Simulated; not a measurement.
**What other settings do to the phonons of AlIr (Pm-3m)**

Aim: a phonon run on AlIr (Pm-3m) at the usual settings, then tests of other inputs against it.

Program: an electronic-structure code. Level of theory: DFT PBEsol, scalar-relativistic, plane waves, PAW. Results are calculated unless marked as measured.

This is a report of a sequence of runs, with most program output left out.

**1. Starting point**

The structure is cubic, space group Pm-3m (No. 221). Conventional cell: a = 2.989 Å, b = 2.989 Å, c = 2.989 Å, α = 90.00°, β = 90.00°, γ = 90.00°. Nearest to Al lie 8 Ir at 2.59 Å. Nearest to Ir lie 8 Al at 2.59 Å. Farther neighbours are not listed.

**2. Linear response at the zone centre**

The cell comes from relaxations at this level that are not shown. The zone centre comes first: it holds the modes that light can see, as far as symmetry allows. No field response is asked, since the mesh shows no gap.

File input.yaml:

```yaml
crystal:
  lattice:
    - [2.9888346127, 0.0, 0.0]
    - [0.0, 2.9888346127, 0.0]
    - [0.0, 0.0, 2.9888346127]
  atoms:
    - { symbol: Al, position: [0.0, 0.0, 0.0] }
    - { symbol: Ir, position: [0.5, 0.5, 0.5] }
kpoints:
  mp_grid: { grid: [12, 12, 12] }
hamiltonian:
  xc: pbesol
scf:
  occupations: { method: methfessel_paxton, width: 0.15 }
output:
  eigenvalues: true
phonons:
  method: dfpt
```

The run is started by

```sh
dft run input.yaml --threads 4 --pin off --max-ram 7168MiB --backend cpu --events-out ev --progress --plain --runs-dir out
```

The job ended after 4.2 s (4 threads of Arm Neoverse V2, shared host; peak memory 0.49 GiB).

This step gave:

* volume per atom: 13.35 Å³
* gap on the k-mesh: 0 eV
* sum-rule residual before enforcement: 1.22e-4 eV/Å²
* point group: m-3m
* highest optical mode at the zone centre (no LO-TO term): 292.5 cm⁻¹
* lowest optical zone-centre mode: 292.5 cm⁻¹

Patterns of degenerate modes are one choice out of their space. Modes at Γ, with each element's share of the kinetic energy:

```
mode  frequency (cm⁻¹)  symmetry  Al %  Ir %
   1               0.0  acoustic    12    88
   2               0.0  acoustic    12    88
   3               0.0  acoustic    12    88
   4             292.5       T1u    88    12
   5             292.5       T1u    88    12
   6             292.5       T1u    88    12
```

Displacements in mode 6 (292.5 cm⁻¹), the largest set to 1:
```
Al1  0.00  0.00  1.00
Ir2  0.00  0.00 -0.14
```

Before it was imposed, the acoustic sum rule was missed by 1.2e-4 eV/Å². Small misses are needed for a sound result but don't prove that mesh and cutoff are converged. The lowest optical mode is real, 292 cm⁻¹.

**3. Response at finite wavevector**

Stability and thermal properties need the whole zone. Linear response on a 4×4×4 q mesh gives force constants as far as a supercell of that size would.

Changes to input.yaml since step 2:

```diff
@@ -18 +18,8 @@
   method: dfpt
+  qmesh: [4, 4, 4]
+  temperatures: { t_max: 1000, t_step: 50 }
+  qpath:
+    path:
+      - [[0.0, 0.0, 0.0], [0.0, 0.5, 0.0], [0.5, 0.5, 0.0], [0.0, 0.0, 0.0], [0.5, 0.5, 0.5], [0.0, 0.5, 0.0]]
+      - [[0.5, 0.5, 0.5], [0.5, 0.5, 0.0]]
+    npoints: 10
```

It took 1.7 min on 4 threads; peak memory 1.2 GiB; 6.6 min of CPU time.

Numbers from this step:

```
sum-rule residual before enforcement                       : 1.18e-4 eV/Å²
lowest frequency on the path                               : 0 cm⁻¹
highest frequency on the path or at a solved wavevector    : 442.6 cm⁻¹
mean frequency                                             : 229.2 cm⁻¹
Debye temperature (second moment)                          : 469 K
logarithmic mean frequency                                 : 202.5 cm⁻¹
lowest mode on the q mesh (acoustic modes at Γ apart)      : 78.88 cm⁻¹
zero-point energy per atom                                 : 42.63 meV
heat capacity at 300 K                                     : 22.22 J/(mol atoms K)
vibrational entropy at 300 K                               : 27.11 J/(mol atoms K)
edges of the widest gap between branches, on path and mesh : 176.4, 275 cm⁻¹
```

Frequencies (cm⁻¹) solved at each irreducible wavevector; negative means imaginary. Frequencies by wavevector, by row:

```
q in reciprocal lattice units  star  mode 1  mode 2  mode 3  mode 4  mode 5  mode 6
                        0 0 0     1       0       0       0   292.5   292.5   292.5
                     0 0 0.25     6    78.9    78.9   130.7   295.7   295.7   390.7
                     0 0 -0.5     3   111.1   111.1   176.4   300.9   300.9   442.6
                  0 0.25 0.25    12    97.6   103.1   147.1   290.9   322.5   369.5
                  0 0.25 -0.5    12   116.3   128.8   154.2   287.6   325.9   381.6
                  0 -0.5 -0.5     3   124.3   138.7   138.7     275     345     345
               0.25 0.25 0.25     8   122.1   122.1     150     322     322   345.2
               0.25 0.25 -0.5    12   133.3   135.2   148.9   315.4   324.2   359.6
               0.25 -0.5 -0.5     6   133.4   152.4   152.4   315.3   345.9   345.9
               -0.5 -0.5 -0.5     1     165     165     165   348.7   348.7   348.7
```

Symmetry leaves 10 wavevectors to solve. The lowest mode among them, the acoustic zeros apart, lies at q = (0, 0, 0.25) and is real, 78.9 cm⁻¹.

**4. Test: looser force threshold**

The change under test: looser force threshold. Small displacements give small forces, which a loose threshold can swamp. Against the base run the input also has finite displacements, to which this key belongs, in place of linear response, in the unit cell and a cap on SCF iterations.

input.yaml, the sections that differ from step 3:

```yaml
scf:
  occupations: { method: methfessel_paxton, width: 0.15 }
  max_iter: 50
phonons:
  method: fd
  supercell: [1, 1, 1]
  dr2_threshold: 0.0001
  amplitude: 0.002
# crystal, kpoints, hamiltonian, output: as in step 3
```

Wall time 3.1 s (4 threads); peak memory 0.39 GiB; 9.2 s of CPU time.

This step gave:

* sum-rule residual before enforcement: 0.04073 eV/Å²
* highest optical mode at the zone centre (no LO-TO term): 291.7 cm⁻¹
* lowest optical zone-centre mode: 291.7 cm⁻¹

Patterns of degenerate modes are one choice out of their space. Modes at Γ, with each element's share of the kinetic energy:

```
mode  frequency (cm⁻¹)  symmetry  Al %  Ir %
   1               0.0  acoustic    12    88
   2               0.0  acoustic    12    88
   3               0.0  acoustic    12    88
   4             291.7       T1u    88    12
   5             291.7       T1u    88    12
   6             291.7       T1u    88    12
```

With finite displacements and looser force threshold in place of linear response, the modes at Γ move by up to 0.8 cm⁻¹.

**5. Test: a typed displacement of 0.03 Å**

The change under test: a typed displacement of 0.03 Å. A short step drowns in force noise and a long one picks up anharmonic terms. Against the base run the input also has finite displacements, to which this key belongs, in place of linear response, in a 2×2×2 supercell.

input.yaml, the sections that differ from step 4:

```yaml
scf:
  occupations: { method: methfessel_paxton, width: 0.15 }
phonons:
  method: fd
  supercell: [2, 2, 2]
  temperatures: { t_max: 1000, t_step: 50 }
  qpath:
    path:
      - [[0.0, 0.0, 0.0], [0.0, 0.5, 0.0], [0.5, 0.5, 0.0], [0.0, 0.0, 0.0], [0.5, 0.5, 0.5], [0.0, 0.5, 0.0]]
      - [[0.5, 0.5, 0.5], [0.5, 0.5, 0.0]]
    npoints: 10
  amplitude: 0.03
# crystal, kpoints, hamiltonian, output: as in step 4
```

Wall time 27 s (4 threads); peak memory 1.1 GiB; 1.7 min of CPU time.

Numbers from this step:

- atoms in the supercell: 16
- sum-rule residual before enforcement: 0.001786 eV/Å²
- highest frequency on the path or at a solved wavevector: 442.8 cm⁻¹
- mean frequency: 231.5 cm⁻¹
- highest optical mode at the zone centre (no LO-TO term): 292.9 cm⁻¹
- lowest optical zone-centre mode: 292.9 cm⁻¹

Patterns of degenerate modes are one choice out of their space. The modes at Γ (shares of kinetic energy by element, %):

```
mode  frequency (cm⁻¹)  symmetry  Al %  Ir %
   1               0.0  acoustic    12    88
   2               0.0  acoustic    12    88
   3               0.0  acoustic    12    88
   4             292.9       T1u    88    12
   5             292.9       T1u    88    12
   6             292.9       T1u    88    12
```

With finite displacements and a typed displacement of 0.03 Å in place of linear response, the modes at Γ move by up to 0.4 cm⁻¹.

**6. Test: response accuracy high**

The change under test: response accuracy high. The key sets when the response loops end. Against the base run the input also has a 2×2×2 q mesh.

Changes to input.yaml since step 5:

```diff
@@ -17,4 +17,4 @@
 phonons:
-  method: fd
-  supercell: [2, 2, 2]
+  method: dfpt
+  qmesh: [2, 2, 2]
   temperatures: { t_max: 1000, t_step: 50 }
@@ -25,2 +25,2 @@
     npoints: 10
-  amplitude: 0.03
+  response_accuracy: high
```

Run time: 22 s. Hardware: 4 threads; peak memory 0.66 GiB.

Numbers from this step:

```
sum-rule residual before enforcement                    : 1.13e-4 eV/Å²
highest frequency on the path or at a solved wavevector : 442.6 cm⁻¹
mean frequency                                          : 231.4 cm⁻¹
highest optical mode at the zone centre (no LO-TO term) : 292.5 cm⁻¹
lowest optical zone-centre mode                         : 292.5 cm⁻¹
lowest mode on the q mesh (acoustic modes at Γ apart)   : 111.1 cm⁻¹
```

Frequencies (cm⁻¹) solved at each irreducible wavevector; negative means imaginary. Frequencies by wavevector, by row:

```
q in reciprocal lattice units  star  mode 1  mode 2  mode 3  mode 4  mode 5  mode 6
                        0 0 0     1       0       0       0   292.5   292.5   292.5
                     0 0 -0.5     3   111.1   111.1   176.4   300.9   300.9   442.6
                  0 -0.5 -0.5     3   124.3   138.7   138.7     275     345     345
               -0.5 -0.5 -0.5     1     165     165     165   348.7   348.7   348.7
```

Patterns of degenerate modes are one choice out of their space. Modes at Γ, with each element's share of the kinetic energy:

(Unchanged from step 2.)

With response accuracy high the modes at Γ move by less than 0.1 cm⁻¹.

**7. What came out**

```yaml
highest_optical_mode_at_the_zone_centre_no_lo_to_term_base: 292 cm⁻¹
lowest_optical_zone_centre_mode_base: 292 cm⁻¹
highest_optical_mode_at_the_zone_centre_no_lo_to_term_looser_force_threshold: 292 cm⁻¹
lowest_optical_zone_centre_mode_looser_force_threshold: 292 cm⁻¹
highest_optical_mode_at_the_zone_centre_no_lo_to_term_a_typed_displacement_of_0p03_a: 293 cm⁻¹
lowest_optical_zone_centre_mode_a_typed_displacement_of_0p03_a: 293 cm⁻¹
highest_optical_mode_at_the_zone_centre_no_lo_to_term_response_accuracy_high: 292 cm⁻¹
lowest_optical_zone_centre_mode_response_accuracy_high: 292 cm⁻¹
```

In words: With finite displacements and looser force threshold in place of linear response, the modes at Γ move by up to 0.8 cm⁻¹. With finite displacements and a typed displacement of 0.03 Å in place of linear response, the modes at Γ move by up to 0.4 cm⁻¹. With response accuracy high the modes at Γ move by less than 0.1 cm⁻¹. With no gap, or one that is small against the smearing, the frequencies hang on the k mesh and the smearing, most of all near Kohn anomalies. Spin-orbit coupling is left out, which can matter for the heavy elements here. These are harmonic frequencies at zero temperature: anharmonic shifts, linewidths and thermal expansion are left out.

[Logs are printed without paths, hosts, clocks, repeated set-up lines and the standing remarks that a program may print on its own settings, such as how far it seeks lower states.]

[Hosts, paths, dates, database ids (printed as entryN), source tags and the programs' standing remarks are cut or masked in the printed files.]
